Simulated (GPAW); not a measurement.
# Cost against accuracy in the optics of BiTe

Settings are changed, step by step, from a base run on BiTe.

Calculated with GPAW 26.7.0; DFT, PBE, plane-wave PAW (GPAW data sets), scalar-relativistic, RPA, optical limit.

This is a report of a sequence of runs, with most program output left out.

## Step 1: Starting point

Symmetry: Fm-3m, No. 225, cubic system. The conventional cell has a = 6.470 Å, b = 6.470 Å, c = 6.470 Å, α = 90.00°, β = 90.00°, γ = 90.00°. Nearest to Bi lie 6 Te at 3.23 Å. Nearest to Te lie 6 Bi at 3.23 Å. Farther neighbours and most contacts between anions are not listed.

Structure file:

```cif
data_structure
_symmetry_space_group_name_H-M 'P 1'
_symmetry_Int_Tables_number 1
_cell_length_a 4.5750
_cell_length_b 4.5750
_cell_length_c 4.5750
_cell_angle_alpha 60.000
_cell_angle_beta 60.000
_cell_angle_gamma 60.000
_cell_volume 67.71
loop_
_atom_site_label
_atom_site_type_symbol
_atom_site_fract_x
_atom_site_fract_y
_atom_site_fract_z
_atom_site_occupancy
Bi1 Bi 0.00000 0.00000 0.00000 1
Te2 Te 0.50000 0.50000 0.50000 1
```

## Step 2: Ground state

First the ground state: is it a metal or has it a gap?

This step: DFT, PBE, plane-wave PAW (GPAW data sets), scalar-relativistic, ground state (GPAW 26.7.0).

Input file gs.py:

```python
from ase import Atoms
from ase.dft.bandgap import bandgap
from gpaw import GPAW, PW, FermiDirac

atoms = Atoms(['Bi', 'Te'],
              cell=[[0.00000000, 3.23500000, 3.23500000],
                    [3.23500000, 0.00000000, 3.23500000],
                    [3.23500000, 3.23500000, 0.00000000]],
              scaled_positions=[[0.00000000, 0.00000000, 0.00000000],
                                [0.50000000, 0.50000000, 0.50000000]],
              pbc=[True, True, True])
atoms.calc = GPAW(mode=PW(450), xc='PBE', kpts={'size': (6, 6, 6), 'gamma': True},
                  occupations=FermiDirac(0.05), maxiter=150, txt='gs.txt')
print('energy (eV)', atoms.get_potential_energy())
print('Fermi level (eV)', atoms.calc.get_fermi_level())
print('valence electrons', atoms.calc.get_number_of_electrons())
print('gap (eV)', bandgap(atoms.calc, output=None)[0])
print('direct gap (eV)', bandgap(atoms.calc, direct=True, output=None)[0])
atoms.calc.write('gs.gpw')
```

The run is started by

```console
$ OMP_NUM_THREADS=1 python gs.py
```

The job ended after 6.3 s (1 thread of Arm Neoverse V2, shared host; peak memory 0.14 GiB).

Read-outs, printed or worked out from the files:

* energy: -7.996 eV
* Fermi energy: 6.313 eV
* electrons: 21

There are states at the Fermi level within the smearing, so the occupations stay smeared and the carriers get a Drude term.

## Step 3: Bands for the response

At the fixed density, many empty bands are solved on the mesh of the response, since the spectrum sums over them.

This step: DFT, PBE, plane-wave PAW (GPAW data sets), scalar-relativistic, bands at fixed density (GPAW 26.7.0).

Input file nscf.py:

```python
from ase.dft.bandgap import bandgap
from gpaw import GPAW, FermiDirac

calc = GPAW('gs.gpw').fixed_density(kpts={'size': (12, 12, 12), 'gamma': True}, nbands=29, convergence={'bands': 23},
                                    occupations=FermiDirac(0.05), txt='nscf.txt')
print('gap (eV)', bandgap(calc, output=None)[0])
print('direct gap (eV)', bandgap(calc, direct=True, output=None)[0])
calc.write('full.gpw', mode='all')
```

The run is started by

```console
$ OMP_NUM_THREADS=1 python nscf.py
```

Run time: 41 s. Hardware: 1 thread; peak memory 0.22 GiB.

## Step 4: Dielectric function, RPA

Local fields let the induced charge screen the field inside the cell, which as a rule lowers ε, most along directions where the density is uneven.

This step: DFT, PBE, plane-wave PAW (GPAW data sets), scalar-relativistic, RPA, optical limit (GPAW 26.7.0).

Input file df.py:

```python
from gpaw.response.df import DielectricFunction

df = DielectricFunction('full.gpw', frequencies={'type': 'nonlinear', 'domega0': 0.03, 'omega2': 8},
                        ecut=50,
                        eta=0.05,
                        nbands=23,
                        rate=0.03,
                        txt='df.txt')
for direction in ['x']:
    df.get_dielectric_function(xc='RPA', direction=direction, filename=f'df_{direction}.csv')
```

The run is started by

```console
$ OMP_NUM_THREADS=1 python df.py
```

Wall time 11 s (1 thread); peak memory 0.29 GiB.

The Im ε, E ∥ x has structure finer than the step of the table below, so its rows give means over 0.5 eV, whole bins alone (the curve runs from 0.305 to 12.2 eV). Peaks (eV: height): 1.35: 9.44, 1.73: 11.1, 2.13: 18.3, 2.47: 9.85, 7.32: 5.69.

Sum at mesh points, not converged in k. Table of Im ε, E ∥ x by photon energy; means over each step:

photon energy (eV), Im ε, E ∥ x and a bar:
```
      1.0          9 #####################
      1.5          8 ###################
      2.0         13 ##############################
      2.5          7 ################
      3.0          4 ########
      3.5          3 ####
      4.0          1 ##
      4.5          1 
      5.0          1 
      5.5          1 #
      6.0          2 ###
      6.5          4 ########
      7.0          4 ########
      7.5          4 #######
      8.0          3 #####
      8.5          2 ##
      9.0          2 ##
      9.5          1 #
     10.0          1 #
     10.5          1 #
     11.0          1 
     11.5          1
```

## Step 5: Local-field cutoff, 130 eV

Local fields come from the short-wavelength part of the response; the cutoff sets how many plane waves describe it.

Edit df.py of step 4 so:

```diff
@@ -3,3 +3,3 @@
 df = DielectricFunction('full.gpw', frequencies={'type': 'nonlinear', 'domega0': 0.03, 'omega2': 8},
-                        ecut=50,
+                        ecut=130,
                         eta=0.05,
```

The run is started by

```console
$ OMP_NUM_THREADS=1 python df.py
```

Wall time 25 s (1 thread); peak memory 1.6 GiB.

The Im ε has structure finer than the step of the table below, so its rows give means over 0.25 eV, whole bins alone (the curve runs from 0.305 to 12.2 eV). Peaks (eV: height): base run 1.348: 9.44, 1.733: 11.1, 2.132: 18.3, 2.470: 9.85, 7.323: 5.69; local-field cutoff, 130 eV 1.348: 9.43, 1.733: 11.1, 2.132: 18.3, 2.470: 9.84, 7.323: 5.69.

The runs together. Table of Im ε by photon energy; means over each step:

```csv
photon energy (eV),base run,"local-field cutoff, 130 eV"
0.50,80.1,80.1
0.75,19.2,19.2
1.00,8.53,8.54
1.25,6.98,6.98
1.50,8.09,8.08
1.75,9.14,9.12
2.00,14.1,14.1
2.25,10.9,10.8
2.50,7.84,7.83
2.75,6.23,6.23
3.00,3.88,3.89
3.25,2.71,2.71
3.50,3.20,3.21
3.75,1.60,1.61
4.00,1.35,1.35
4.25,1.39,1.40
4.50,0.863,0.864
4.75,0.936,0.936
5.00,1.09,1.09
5.25,0.978,0.978
5.50,1.53,1.53
5.75,1.59,1.59
6.00,1.76,1.76
6.25,2.93,2.93
6.50,4.52,4.51
6.75,4.76,4.75
7.00,3.92,3.91
7.25,4.60,4.59
7.50,3.59,3.59
7.75,2.39,2.39
8.00,2.64,2.64
8.25,2.76,2.76
8.50,1.41,1.41
8.75,1.81,1.81
9.00,1.65,1.66
9.25,0.957,0.958
9.50,1.30,1.30
9.75,1.38,1.38
10.00,1.08,1.09
10.25,1.14,1.14
10.50,1.11,1.11
10.75,0.883,0.884
11.00,0.802,0.804
11.25,1.03,1.03
11.50,0.942,0.944
11.75,0.610,0.611
12.00,0.558,0.559
```

## Step 6: Carrier damping, 0.4 eV

The carriers' scattering rate is a typed number in the Drude term.

Input file df.py:

```python
from gpaw.response.df import DielectricFunction

df = DielectricFunction('full.gpw', frequencies={'type': 'nonlinear', 'domega0': 0.03, 'omega2': 8},
                        ecut=50,
                        eta=0.05,
                        nbands=23,
                        rate=0.4,
                        txt='df.txt')
for direction in ['x']:
    df.get_dielectric_function(xc='RPA', direction=direction, filename=f'df_{direction}.csv')
```

The run is started by

```console
$ OMP_NUM_THREADS=1 python df.py
```

It took 11 s on 1 thread; peak memory 0.29 GiB.

The runs together. Table of Im ε by photon energy; read off at these points:

```csv
photon energy (eV),base run,"carrier damping, 0.4 eV"
0.500,74.0,-
0.750,17.7,-
1.000,8.42,-
1.250,6.16,25.2
1.348,9.44,25.1
1.500,7.17,18.9
1.750,10.8,18.5
2.000,15.0,20.3
2.058,18.3,23.2
2.132,18.3,22.7
2.250,9.38,13.2
2.500,9.07,11.9
2.750,6.75,8.87
3.000,3.64,5.28
3.250,2.31,3.61
3.500,3.74,4.78
3.750,1.47,2.32
4.000,1.24,1.94
4.250,1.42,2.00
4.500,0.793,1.29
4.750,0.967,1.39
5.000,1.19,1.56
5.250,0.900,1.21
5.500,1.58,1.85
5.750,1.63,1.87
6.000,1.59,1.80
6.250,2.77,2.96
6.500,4.71,4.88
6.750,4.88,5.03
7.000,3.91,4.04
7.250,4.95,5.07
7.323,5.69,5.80
7.500,3.50,3.61
7.750,2.23,2.33
8.000,2.50,2.59
8.250,2.85,2.93
8.500,1.40,1.47
8.750,1.75,1.82
9.000,1.51,1.58
9.250,0.855,0.913
9.500,1.33,1.38
9.750,1.30,1.35
10.000,1.05,1.10
10.250,1.22,1.26
10.500,1.18,1.22
10.750,0.873,0.910
11.000,0.809,0.843
11.250,1.18,1.21
11.500,0.961,0.991
11.750,0.590,0.619
12.000,0.550,0.577
```

## Step 7: Summary of results

What this shows: The carriers' damping of 0.03 eV is typed, not computed; it shapes the response at the lowest energies. Spin-orbit coupling is left out although heavy atoms are present. The curves end at 12 eV, about where the summed bands run out. GPAW's carrier term has the form −ωp²/(ω + i·rate)², which damps like twice the rate and fails at low energy, so the curves leave the lowest energies out. In the base run the sum runs over mesh points 0.14 Å⁻¹ apart with no interpolation, so peaks are partly noise of the mesh, and the Drude plasma energy, a sum over the Fermi surface, isn't converged.

[Machine, clock and banner lines and Python warnings are left out of the logs.]

[Logs are printed without paths, hosts, clocks, repeated set-up lines and the standing remarks that a program may print on its own settings, such as how far it seeks lower states.]

[Hosts, paths, dates, database ids (printed as entryN), source tags and the programs' standing remarks are cut or masked in the printed files.]
